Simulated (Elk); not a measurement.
## ZnS: convergence and level of theory in optics

Aim: to see which settings the spectrum of ZnS depends on, and what each costs. The cell comes from an older database entry, whose edges can differ from later determinations, mostly by under a per cent.

Method: DFT, PBE, all-electron APW+lo, Dirac cores, scalar-relativistic bands, independent-particle optical response without local fields, in Elk 11.2.3 (patched build).

The database entry behind the starting cell differs from later determinations by our own check (about 0.1 % short), so it need not match the best structure at ambient conditions.

## Step 1: The structure

The structure is cubic, space group F-43m (No. 216). Conventional cell: a = 5.404 Å, b = 5.404 Å, c = 5.404 Å, α = 90.00°, β = 90.00°, γ = 90.00°. Nearest to Zn lie 4 S at 2.34 Å. Nearest to S lie 4 Zn at 2.34 Å. Farther neighbours and most contacts between anions are not listed.

## Step 2: Ground state

The self-consistent density comes first; it also tells whether there is a gap, which decides the occupations and the need for a Drude term.

This step: DFT, PBE, all-electron APW+lo, Dirac cores, scalar-relativistic bands, ground state (Elk 11.2.3 (patched build)).

The input, elk.in:

```
tasks
  0
  120

xctype
  20

nempty
  12

lorbcnd
  .true.

rgkmax
  7.0

swidth
  0.0018375

maxscl
  100

epsengy
  1e-05

sppath
  './'

avec
  0.000000000000 5.106039988739 5.106039988739
  5.106039988739 0.000000000000 5.106039988739
  5.106039988739 5.106039988739 0.000000000000

atoms
  2
  'Zn.in'
  1
  0.750000000000 0.750000000000 0.750000000000   0.000 0.000 0.000
  'S.in'
  1
  0.000000000000 0.000000000000 0.000000000000   0.000 0.000 0.000

ngridk
  11 11 11
```

The run is started by

```sh
$ OMP_NUM_THREADS=4 elk
```

Numbers of over 12 decimals in the logs are rounded to 6 here.

Log:

```text
┌─────────────────────────┐
│ Elk code version 11.2.3 │
└─────────────────────────┘

All units are atomic (Hartree, Bohr, etc.)

┌─────────────────────────────────────────────────┐
│ Ground-state run starting from atomic densities │
└─────────────────────────────────────────────────┘

Lattice vectors :
   0.000000000       5.106039989       5.106039989
   5.106039989       0.000000000       5.106039989
   5.106039989       5.106039989       0.000000000

Reciprocal lattice vectors :
 -0.6152698883      0.6152698883      0.6152698883
[...]
species : 1 (Zn)
   atom 1                    :    28.72708664     (  0.1650739348E-03)
  species : 2 (S)
   atom 1                    :    14.25032885     (  0.1456456761E-03)
 total in muffin-tins        :    42.97741549
 total calculated charge     :    46.00004182
 total charge                :    46.00000000
 error                       :   0.4182293267E-04

┌──────────────────────────────┐
│ Self-consistent loop stopped │
└──────────────────────────────┘

Warning : core states of species 1 leak from the muffin-tin :   0.1650739348E-03

Warning : core states of species 2 leak from the muffin-tin :   0.1456456761E-03

Wrote STATE.OUT
[key lines of the parts left out:]
total energy                :     -2195.3665161443
```

It took 15 s on 4 threads of Intel Xeon Platinum 8488C (Sapphire Rapids), shared host; peak memory 0.12 GiB; 52 s of CPU time.

Numbers from this step:

* total energy: -2195 Ha
* Fermi energy: 4.335 eV
* DOS at the Fermi level: 2.01e-9 states/eV/cell
* gap on the k-mesh: 2.104 eV
* direct gap on the mesh: 2.104 eV

There is a gap, 2.10 eV on this mesh (points off the mesh can give less), so no carriers' term is needed.

## Step 3: Independent particles

With the density converged, the vertical transitions are summed over the zone.

This step: DFT, PBE, all-electron APW+lo, Dirac cores, scalar-relativistic bands, independent-particle optical response without local fields (Elk 11.2.3 (patched build)).

Changes to elk.in since step 2:

```diff
@@ -1,4 +1,6 @@
 tasks
-  0
-  120
+  121
+
+optcomp
+  1 1
 
@@ -17,9 +19,7 @@
 swidth
-  0.0018375
+  0.0055124
 
-maxscl
-  100
-
-epsengy
-  1e-05
+wplot
+  400 100 0
+  0.0 0.51449
```

The run is started by

```sh
$ OMP_NUM_THREADS=4 elk
```

Log:

```text
┌─────────────────────────────────┐
│ Elk code version 11.2.3 started │
└─────────────────────────────────┘

Info(readinput): the functional depends on the density's gradient
 muffin-tin radial points multiplied by    2.00000
 (not where nrmtscf is given)

┌────────────────────┐
│ Current task : 121 │
└────────────────────┘
Info(checkmt): changed muffin-tin radius of species 1 (Zn) from   2.4000 to   2.2810
Info(checkmt): changed muffin-tin radius of species 2 (S) from   2.2000 to   2.0909

Info(findsymcrys): atomic basis shift (lattice) :
  0.2500000000      0.2500000000      0.2500000000
See GEOMETRY.OUT for new atomic positions

Info(dielectric):
 dielectric tensor written to EPSILON_ij.OUT
 optical conductivity written to SIGMA_ij.OUT
 for components
  i = 1, j = 1

┌──────────────────┐
│ Elk code stopped │
└──────────────────┘
```

It took 1.6 s on 4 threads; peak memory 0.04 GiB; 6.4 s of CPU time.

Numbers from this step:

```
electronic dielectric constant ε∞, mean over x, y and z (by symmetry where fewer were run) : 6.166
main peak of Im epsilon, first axis                                                        : 5.940 eV
```

Values under the direct gap are tails of Lorentzian lines. The Im ε, E ∥ x by photon energy; read off at these points:

photon energy (eV), Im ε, E ∥ x and a bar:
```
    0.000        0.0 
    0.250        0.0 
    0.500        0.0 
    0.750        0.0 
    1.000        0.1 
    1.250        0.1 
    1.500        0.1 
    1.750        0.2 
    2.000        0.5 #
    2.250        0.5 #
    2.500        0.7 ##
    2.750        1.6 ####
    3.000        1.2 ###
    3.250        1.6 ####
    3.500        2.0 #####
    3.750        2.5 ######
    4.000        4.7 ###########
    4.250        3.9 #########
    4.500        5.7 #############
    4.690        6.8 ################
    4.750        6.6 ###############
    5.000        5.2 ############
    5.250        5.4 ############
    5.500        8.2 ###################
    5.750       10.3 ########################
    5.950       13.0 ##############################
    6.000       12.5 #############################
    6.250       11.7 ###########################
    6.500       11.5 ###########################
    6.750        7.5 #################
    7.000        6.0 ##############
    7.250        6.5 ###############
    7.500        8.8 ####################
    7.750        7.5 #################
    8.000        7.8 ##################
    8.250        5.6 #############
    8.500        5.0 ###########
    8.750        4.7 ###########
    9.000        3.4 ########
    9.250        3.3 ########
    9.500        3.2 #######
    9.750        2.6 ######
   10.000        2.5 ######
   10.250        2.4 ######
   10.500        2.8 ######
   10.750        2.4 ######
   11.000        1.9 ####
   11.250        1.8 ####
   11.500        1.6 ####
   11.750        1.4 ###
   12.000        1.6 ####
   12.250        1.6 ####
   12.500        1.3 ###
   12.750        1.1 ###
   13.000        1.2 ###
   13.250        1.1 ##
   13.500        1.0 ##
   13.750        0.8 ##
```

The most distinct maxima of the Im ε, E ∥ x lie at 4.69, 5.95 and 7.52 eV, the highest at 5.95 eV. 

## Step 4: Scissors of 0.25 eV

A scissors shift moves all empty bands up rigidly, as a cheap stand-in for the quasiparticle correction.

Changes to elk.in since step 3:

```diff
@@ -25,2 +25,5 @@
 
+scissor
+  0.009187
+
 sppath
```

The run is started by

```sh
$ OMP_NUM_THREADS=4 elk
```

Log:

```text
┌─────────────────────────────────┐
│ Elk code version 11.2.3 started │
└─────────────────────────────────┘

Info(readinput): the functional depends on the density's gradient
 muffin-tin radial points multiplied by    2.00000
 (not where nrmtscf is given)

┌────────────────────┐
│ Current task : 121 │
└────────────────────┘
Info(checkmt): changed muffin-tin radius of species 1 (Zn) from   2.4000 to   2.2810
Info(checkmt): changed muffin-tin radius of species 2 (S) from   2.2000 to   2.0909

Info(findsymcrys): atomic basis shift (lattice) :
  0.2500000000      0.2500000000      0.2500000000
See GEOMETRY.OUT for new atomic positions

Info(dielectric):
 dielectric tensor written to EPSILON_ij.OUT
 optical conductivity written to SIGMA_ij.OUT
 for components
  i = 1, j = 1

┌──────────────────┐
│ Elk code stopped │
└──────────────────┘
```

It took 1.7 s on 4 threads; peak memory 0.03 GiB.

Read-outs, printed or worked out from the files:

| Quantity | Value |
| --- | --- |
| electronic dielectric constant ε∞, mean over x, y and z (by symmetry where fewer were run) | 5.954 |
| main peak of Im epsilon, first axis | 6.190 eV |

The runs together. Table of Im ε by photon energy; read off at these points:

```
photon energy (eV)  base run  scissors of 0.25 eV
              0.00         0                    0
              0.50    0.0278               0.0233
              1.00    0.0622               0.0510
              1.50     0.122               0.0920
              2.00     0.455                0.198
              2.50     0.697                0.502
              3.00      1.24                 1.56
              3.50      1.96                 1.63
              4.00      4.66                 2.48
              4.50      5.68                 3.87
              4.69      6.83                 5.00
              5.00      5.17                 6.61
              5.50      8.24                 5.41
              6.00      12.5                 10.3
              6.19      11.5                 13.0
              6.50      11.5                 11.7
              7.00      6.02                 7.46
              7.50      8.77                 6.51
              7.77      7.54                 8.80
              8.00      7.80                 7.54
              8.50      4.96                 5.61
              9.00      3.38                 4.72
              9.50      3.16                 3.34
             10.00      2.50                 2.57
             10.50      2.80                 2.42
             11.00      1.92                 2.40
             11.50      1.62                 1.76
             12.00      1.55                 1.45
             12.50      1.34                 1.64
             13.00      1.15                 1.12
             13.50     0.983                 1.06
```

ε∞ goes from 6.17 to 5.95 and the main peak goes from 5.94 to 6.19 eV, at about the same cost with the bands' step included (this step alone took 1.7 s, against 1.6 s).

## Step 5: Scissors of 0.5 eV

The gap is opened by hand; the transitions move up and the static response falls.

Changes to elk.in since step 4:

```diff
@@ -26,3 +26,3 @@
 scissor
-  0.009187
+  0.018375
```

The run is started by

```sh
$ OMP_NUM_THREADS=4 elk
```

Log:

```text
┌─────────────────────────────────┐
│ Elk code version 11.2.3 started │
└─────────────────────────────────┘

Info(readinput): the functional depends on the density's gradient
 muffin-tin radial points multiplied by    2.00000
 (not where nrmtscf is given)

┌────────────────────┐
│ Current task : 121 │
└────────────────────┘
Info(checkmt): changed muffin-tin radius of species 1 (Zn) from   2.4000 to   2.2810
Info(checkmt): changed muffin-tin radius of species 2 (S) from   2.2000 to   2.0909

Info(findsymcrys): atomic basis shift (lattice) :
  0.2500000000      0.2500000000      0.2500000000
See GEOMETRY.OUT for new atomic positions

Info(dielectric):
 dielectric tensor written to EPSILON_ij.OUT
 optical conductivity written to SIGMA_ij.OUT
 for components
  i = 1, j = 1

┌──────────────────┐
│ Elk code stopped │
└──────────────────┘
```

Wall time 1.8 s (4 threads); peak memory 0.03 GiB.

Read-outs, printed or worked out from the files:

```
electronic dielectric constant ε∞, mean over x, y and z (by symmetry where fewer were run) : 5.761
main peak of Im epsilon, first axis                                                        : 6.440 eV
```

The runs together. The Im ε by photon energy; read off at these points:

```
photon energy (eV)  base run  scissors of 0.5 eV
              0.00         0                   0
              0.50    0.0278              0.0199
              1.00    0.0622              0.0428
              1.50     0.122              0.0739
              2.00     0.455               0.131
              2.50     0.697               0.463
              3.00      1.24               0.703
              3.50      1.96                1.24
              4.00      4.66                1.96
              4.50      5.68                4.66
              4.69      6.83                4.16
              5.00      5.17                5.68
              5.50      8.24                5.18
              6.00      12.5                8.24
              6.44      11.9                13.0
              6.50      11.5                12.5
              7.00      6.02                11.5
              7.50      8.77                6.03
              8.00      7.80                8.77
              8.50      4.96                7.81
              9.00      3.38                4.96
              9.50      3.16                3.39
             10.00      2.50                3.16
             10.50      2.80                2.51
             11.00      1.92                2.79
             11.50      1.62                1.92
             12.00      1.55                1.63
             12.50      1.34                1.55
             13.00      1.15                1.34
             13.50     0.983                1.15
```

ε∞ goes from 6.17 to 5.76 and the main peak goes from 5.94 to 6.44 eV, at about the same cost with the bands' step included (this step alone took 1.8 s, against 1.6 s).

## Step 6: Scissors of 0.75 eV

Changes to elk.in since step 5:

```diff
@@ -26,3 +26,3 @@
 scissor
-  0.018375
+  0.027562
```

The run is started by

```sh
$ OMP_NUM_THREADS=4 elk
```

Log:

```text
┌─────────────────────────────────┐
│ Elk code version 11.2.3 started │
└─────────────────────────────────┘

Info(readinput): the functional depends on the density's gradient
 muffin-tin radial points multiplied by    2.00000
 (not where nrmtscf is given)

┌────────────────────┐
│ Current task : 121 │
└────────────────────┘
Info(checkmt): changed muffin-tin radius of species 1 (Zn) from   2.4000 to   2.2810
Info(checkmt): changed muffin-tin radius of species 2 (S) from   2.2000 to   2.0909

Info(findsymcrys): atomic basis shift (lattice) :
  0.2500000000      0.2500000000      0.2500000000
See GEOMETRY.OUT for new atomic positions

Info(dielectric):
 dielectric tensor written to EPSILON_ij.OUT
 optical conductivity written to SIGMA_ij.OUT
 for components
  i = 1, j = 1

┌──────────────────┐
│ Elk code stopped │
└──────────────────┘
```

Wall time 1.6 s (4 threads); peak memory 0.04 GiB; 6.4 s of CPU time.

Read-outs, printed or worked out from the files:

| Item | Value |
| --- | --- |
| electronic dielectric constant ε∞, mean over x, y and z (by symmetry where fewer were run) | 5.584 |
| main peak of Im epsilon, first axis | 6.690 eV |

The runs together. The Im ε by photon energy; read off at these points:

```
photon energy (eV)  base run  scissors of 0.75 eV
              0.00         0                    0
              0.50    0.0278               0.0172
              1.00    0.0622               0.0365
              1.50     0.122               0.0614
              2.00     0.455                0.100
              2.50     0.697                0.205
              3.00      1.24                0.508
              3.50      1.96                 1.58
              4.00      4.66                 1.63
              4.50      5.68                 2.49
              4.69      6.83                 4.19
              5.00      5.17                 3.87
              5.50      8.24                 6.61
              6.00      12.5                 5.42
              6.50      11.5                 10.3
              6.68      8.37                 13.0
              7.00      6.02                 11.7
              7.50      8.77                 7.47
              8.00      7.80                 6.51
              8.26      5.61                 8.80
              8.50      4.96                 7.54
              9.00      3.38                 5.61
              9.50      3.16                 4.72
             10.00      2.50                 3.34
             10.50      2.80                 2.57
             11.00      1.92                 2.42
             11.50      1.62                 2.40
             12.00      1.55                 1.76
             12.50      1.34                 1.45
             13.00      1.15                 1.63
             13.50     0.983                 1.12
```

ε∞ goes from 6.17 to 5.58 and the main peak goes from 5.94 to 6.69 eV, at about the same cost with the bands' step included (this step alone took 1.6 s, against 1.6 s).

## Step 7: Scissors of 1 eV

Changes to elk.in since step 6:

```diff
@@ -26,3 +26,3 @@
 scissor
-  0.027562
+  0.036749
```

The run is started by

```sh
$ OMP_NUM_THREADS=4 elk
```

Log:

```text
┌─────────────────────────────────┐
│ Elk code version 11.2.3 started │
└─────────────────────────────────┘

Info(readinput): the functional depends on the density's gradient
 muffin-tin radial points multiplied by    2.00000
 (not where nrmtscf is given)

┌────────────────────┐
│ Current task : 121 │
└────────────────────┘
Info(checkmt): changed muffin-tin radius of species 1 (Zn) from   2.4000 to   2.2810
Info(checkmt): changed muffin-tin radius of species 2 (S) from   2.2000 to   2.0909

Info(findsymcrys): atomic basis shift (lattice) :
  0.2500000000      0.2500000000      0.2500000000
See GEOMETRY.OUT for new atomic positions

Info(dielectric):
 dielectric tensor written to EPSILON_ij.OUT
 optical conductivity written to SIGMA_ij.OUT
 for components
  i = 1, j = 1

┌──────────────────┐
│ Elk code stopped │
└──────────────────┘
```

Run time: 1.6 s. Hardware: 4 threads; peak memory 0.04 GiB; 6.4 s of CPU time.

Numbers from this step:

| Quantity | Value |
| --- | --- |
| electronic dielectric constant ε∞, mean over x, y and z (by symmetry where fewer were run) | 5.422 |
| main peak of Im epsilon, first axis | 6.939 eV |

The runs together. The Im ε by photon energy; read off at these points:

```
photon energy (eV)  base run  scissors of 1 eV
              0.00         0                 0
              0.50    0.0278            0.0150
              1.00    0.0622            0.0316
              1.50     0.122            0.0521
              2.00     0.455            0.0815
              2.50     0.697             0.138
              3.00      1.24             0.469
              3.50      1.96             0.705
              4.00      4.66              1.24
              4.50      5.68              1.97
              4.69      6.83              2.34
              5.00      5.17              4.68
              5.50      8.24              5.68
              6.00      12.5              5.18
              6.50      11.5              8.24
              6.93      6.22              13.0
              7.00      6.02              12.5
              7.50      8.77              11.5
              8.00      7.80              6.03
              8.50      4.96              8.78
              9.00      3.38              7.82
              9.50      3.16              4.97
             10.00      2.50              3.39
             10.50      2.80              3.16
             11.00      1.92              2.50
             11.50      1.62              2.79
             12.00      1.55              1.92
             12.50      1.34              1.63
             13.00      1.15              1.55
             13.50     0.983              1.34
```

ε∞ goes from 6.17 to 5.42 and the main peak goes from 5.94 to 6.94 eV, at about the same cost with the bands' step included (this step alone took 1.6 s, against 1.6 s).

(Part 1 of 3 ends here.)

[Machine, clock and banner lines and Python warnings are left out of the logs.]

[Logs are printed without paths, hosts, clocks, repeated set-up lines and the standing remarks that a program may print on its own settings, such as how far it seeks lower states.]

[Hosts, paths, dates, database ids (printed as entryN), source tags and the programs' standing remarks are cut or masked in the printed files.]
